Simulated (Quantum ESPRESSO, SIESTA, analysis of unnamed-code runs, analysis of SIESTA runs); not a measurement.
# Where H_i (bond centre, by As) puts its levels in AlAs (F-43m) (SIESTA), part 2 of 2

Question: at which Fermi levels does H_i (bond centre, by As) in AlAs (F-43m) change its charge? Model: a cell of 54 host atoms with 1 H put in.

SIESTA 5.4.2; SIESTA numerical-orbital DFT, PBEsol, DZP basis, PseudoDojo 0.4.1 potentials converted to PSML; charged supercells in a uniform background, point-charge correction with alignment at far sites.

So far. Step 2 (Band edges): The gap at this level is 1.52 eV.

## Step 3: Relaxing each charge state (continued)

Level of this step: SIESTA numerical-orbital DFT, PBEsol, DZP basis, PseudoDojo 0.4.1 potentials converted to PSML; relaxation of all atoms of a defect supercell (SIESTA).

Step by step:

```csv
step,energy less that of the first step (eV),largest force (eV/Å)
0,0.0000,13.5858
1,-3.2085,4.8995
2,-3.8335,1.7718
3,-4.0649,0.8823
4,-4.1952,0.2923
5,-4.2273,0.1525
6,-4.2324,0.1119
7,-4.2373,0.0820
8,-4.2399,0.0658
9,-4.2431,0.0609
10,-4.2458,0.0430
```

The atoms that moved most (Å):

```csv
atom,dx,dy,dz,length
Al29,0.274,0.330,-0.294,0.520
As28,-0.255,-0.183,0.227,0.387
Al33,0.067,-0.106,0.084,0.151
Al27,-0.089,-0.088,0.008,0.126
Al45,-0.048,0.006,0.097,0.108
As30,0.043,0.054,0.080,0.106
As12,0.023,-0.081,-0.047,0.096
As24,-0.022,0.063,-0.005,0.067
```

Neighbours of H55 at the end:

```csv
atom,distance (Å)
As28,1.616
Al29,1.791
As24,3.146
Al27,3.169
Al45,3.181
As30,3.208
As12,3.218
Al33,3.238
```

Energies on the run's own zero. States near gap, by row:

```csv
spin,k,band,energy (eV),filled by count
up,0,240,-5.939,1
up,0,241,-5.926,1
up,0,242,-5.557,1
up,0,243,-5.544,1
up,0,244,-4.051,1
up,0,245,-3.455,0
up,0,246,-3.358,0
up,0,247,-3.325,0
up,0,248,-3.172,0
up,1,240,-6.023,1
up,1,241,-5.955,1
up,1,242,-5.85,1
up,1,243,-5.675,1
up,1,244,-3.878,1
up,1,245,-3.47,0
up,1,246,-3.058,0
up,1,247,-2.94,0
up,1,248,-2.781,0
down,0,239,-6.064,1
down,0,240,-5.931,1
down,0,241,-5.92,1
down,0,242,-5.552,1
down,0,243,-5.538,1
down,0,244,-3.801,0
down,0,245,-3.349,0
down,0,246,-3.306,0
down,0,247,-3.28,0
down,1,239,-6.1,1
down,1,240,-6.016,1
down,1,241,-5.948,1
down,1,242,-5.843,1
down,1,243,-5.67,1
down,1,244,-3.728,0
down,1,245,-3.317,0
down,1,246,-2.976,0
down,1,247,-2.891,0
```

The states that were run, at 2×2×2 shifted by half a step, on 1 MPI rank of Arm Neoverse V1, shared host:

```csv
charge,moment (μB),outcome,structures computed,largest displacement of a host atom from its site (Å),lowest empty less highest filled level (eV)
+1,0,converged,8,0.51,1.51
−1,0,converged,17,0.61,0.32
0,1,converged,11,0.53,-0.03
```

At charge 0 filled and empty levels, counted over both spins and all k-points, touch or overlap: the last carrier shares a level or a band, or the held moment keeps an electron of one spin above an empty level of the other.

Against the host's sites the lattice moves most at charge −1 (0.61 Å); the smallest move among the states is 0.51 Å.

## Step 4: Corrections and levels

A charged cell interacts with its images and the background. The point-charge term, screened by the static dielectric constant, takes that out, and the potential far from the defect is aligned with the host's. Chemical potentials: Al (fcc), As (grey arsenic (A7)) and H (H2 molecule), run alike.

By state, in eV; the first energy still holds the atoms taken out or put in:

```csv
charge,moment (μB),"energy over the host, electrons at the valence top",point-charge term,potential shift at far sites,its spread,correction
−1,0,-11.832,0.153,0.020,0.011,0.133
0,1,-13.450,0.000,-,-,0.000
+1,0,-14.990,0.153,-0.023,0.006,0.130
```

Potentials at atomic sites for charge −1, some of the atoms; distances and the model charge refer to the site on which the defect was built:

```csv
atom,distance from that site (Å),potential less the host's (eV),point-charge model (eV)
As28,1.598,-0.196,0.414
Al27,3.199,-0.059,0.071
As16,4.210,-0.073,-0.001
As46,4.224,-0.074,-0.002
Al25,5.053,0.025,-0.029
Al51,5.090,-0.039,-0.036
As44,5.128,-0.008,-0.030
Al43,5.834,-0.011,-0.046
Al21,6.484,-0.025,-0.048
As48,6.487,-0.044,-0.048
As52,7.084,-0.051,-0.056
```

Over the charge states the far sites scatter by a standard deviation of up to 0.01 eV about the model once its mean shift is taken off, which is the uncertainty of the alignment.

Limit set by the element alone; other compounds of these elements are not counted. Chemical potentials from the elements' reference states: Al 0.00 eV, As -1.01 eV, H 0.00 eV. Formation energies (Al-rich), with the Fermi level at the valence top and at the conduction bottom (gap 1.52 eV):

```csv
charge,at valence top (eV),at conduction bottom (eV),correction included (eV)
+1,0.61,2.13,0.13
0,2.02,2.02,0.00
−1,3.77,2.25,0.13
```

```tsv
Fermi level (eV)	lowest formation energy (eV)
0.00	0.61
0.14	0.75
0.28	0.89
0.41	1.02
0.55	1.16
0.69	1.30
0.83	1.44
0.97	1.58
1.10	1.71
1.24	1.85
1.38	1.99
1.52	2.02
```

Limit set by the element alone; other compounds of these elements are not counted. Chemical potentials from the elements' reference states: As 0.00 eV, Al -1.01 eV, H 0.00 eV. Formation energy by charge state (As-rich; gap 1.52 eV):

```csv
charge,at valence top (eV),at conduction bottom (eV),correction included (eV)
+1,0.61,2.13,0.13
0,2.02,2.02,0.00
−1,3.77,2.25,0.13
```

(Fermi level (eV), lowest formation energy (eV)): (0.00, 0.61), (0.14, 0.75), (0.28, 0.89), (0.41, 1.02), (0.55, 1.16), (0.69, 1.30), (0.83, 1.44), (0.97, 1.58), (1.10, 1.71), (1.24, 1.85), (1.38, 1.99), (1.52, 2.02)

So at this level: (+1/0) at 1.41 eV (1.54 without the correction) and (0/−1) at 1.75 eV (1.62 without the correction), in a gap of 1.52 eV. (0/−1) lies outside the gap, so the charge beyond is not the lowest at any Fermi level in the gap, within the error of the correction. Before or after the correction (+1/0) lies near a band edge or past it: the carrier may then sit in a band, where the correction doesn't apply, so this need not be the level of a bound state.

The charge transition levels (eV, zero at the valence-band top of the host):

```csv
,conduction bottom,valence top
"H_i (bond centre, by As)",1.52,0.00
```

```csv
,level,energy (eV)
"H_i (bond centre, by As)",(+1/0),1.41
"H_i (bond centre, by As)",(0/−1),1.75
```

## Step 5: Outcome

```json
{
  "gap of the host (SIESTA, PBEsol)": "1.52 eV",
  "level (plus 1/0), SIESTA, PBEsol, DZP, 2×2×2": "1.41 eV above the valence top, near a band edge before or after the correction"
}
```

What this shows: At the level trusted most (SIESTA, PBEsol, DZP, 2×2×2) the charge changes at 1.41 eV (+1/0) above the valence top, in a gap of 1.52 eV. Without the point-charge correction (+1/0) would lie near a band edge or past it, so the depth rests on a correction that holds for a bound carrier alone. At charge 0, 47 % of the majority spin on the atoms lies within 4 Å of the centre, against 15 % for an even spread over the atoms of the kind that holds most of it, between a bound and a band state. (+1/0) lies within 0.15 eV of a band edge, so whether the charge beyond is stable at all is within the error of the correction. Of the charges placed (−1, 0 and +1), the lowest changes at 1.41 eV (+1/0) above the valence top, in a gap of 1.52 eV. (+1/0) and (0/−1) reach a band edge before or after the correction; the carrier may then sit in a band, where the point-charge correction doesn't apply and the value depends on how these k-points fill the band, which is not corrected here. Only the charges −1, 0 and +1 were placed; others may be stable too. What this leaves open: PBEsol makes the gap too small and tends to spread out bound carriers.

[Logs are printed without paths, hosts, clocks, repeated set-up lines and the standing remarks that a program may print on its own settings, such as how far it seeks lower states.]

[Hosts, paths, dates, database ids (printed as entryN), source tags and the programs' standing remarks are cut or masked in the printed files.]

[For some hosts the program warned that the k-mesh of the response run may be too coarse for force constants and the static dielectric constant; such warnings are not shown here.]

[Charge tables in the logs are Mulliken or Hirshfeld populations, whose sizes and signs can differ; where basis functions stand at a vacancy, SIESTA counts their charge against the missing atom's valence.]

[In relaxation paths of CP2K, step 0 can be the structure after the first move, since the trajectory file begins there, and the last row can be the final structure solved once more.]

[This study's Quantum ESPRESSO runs used version 7.5.]
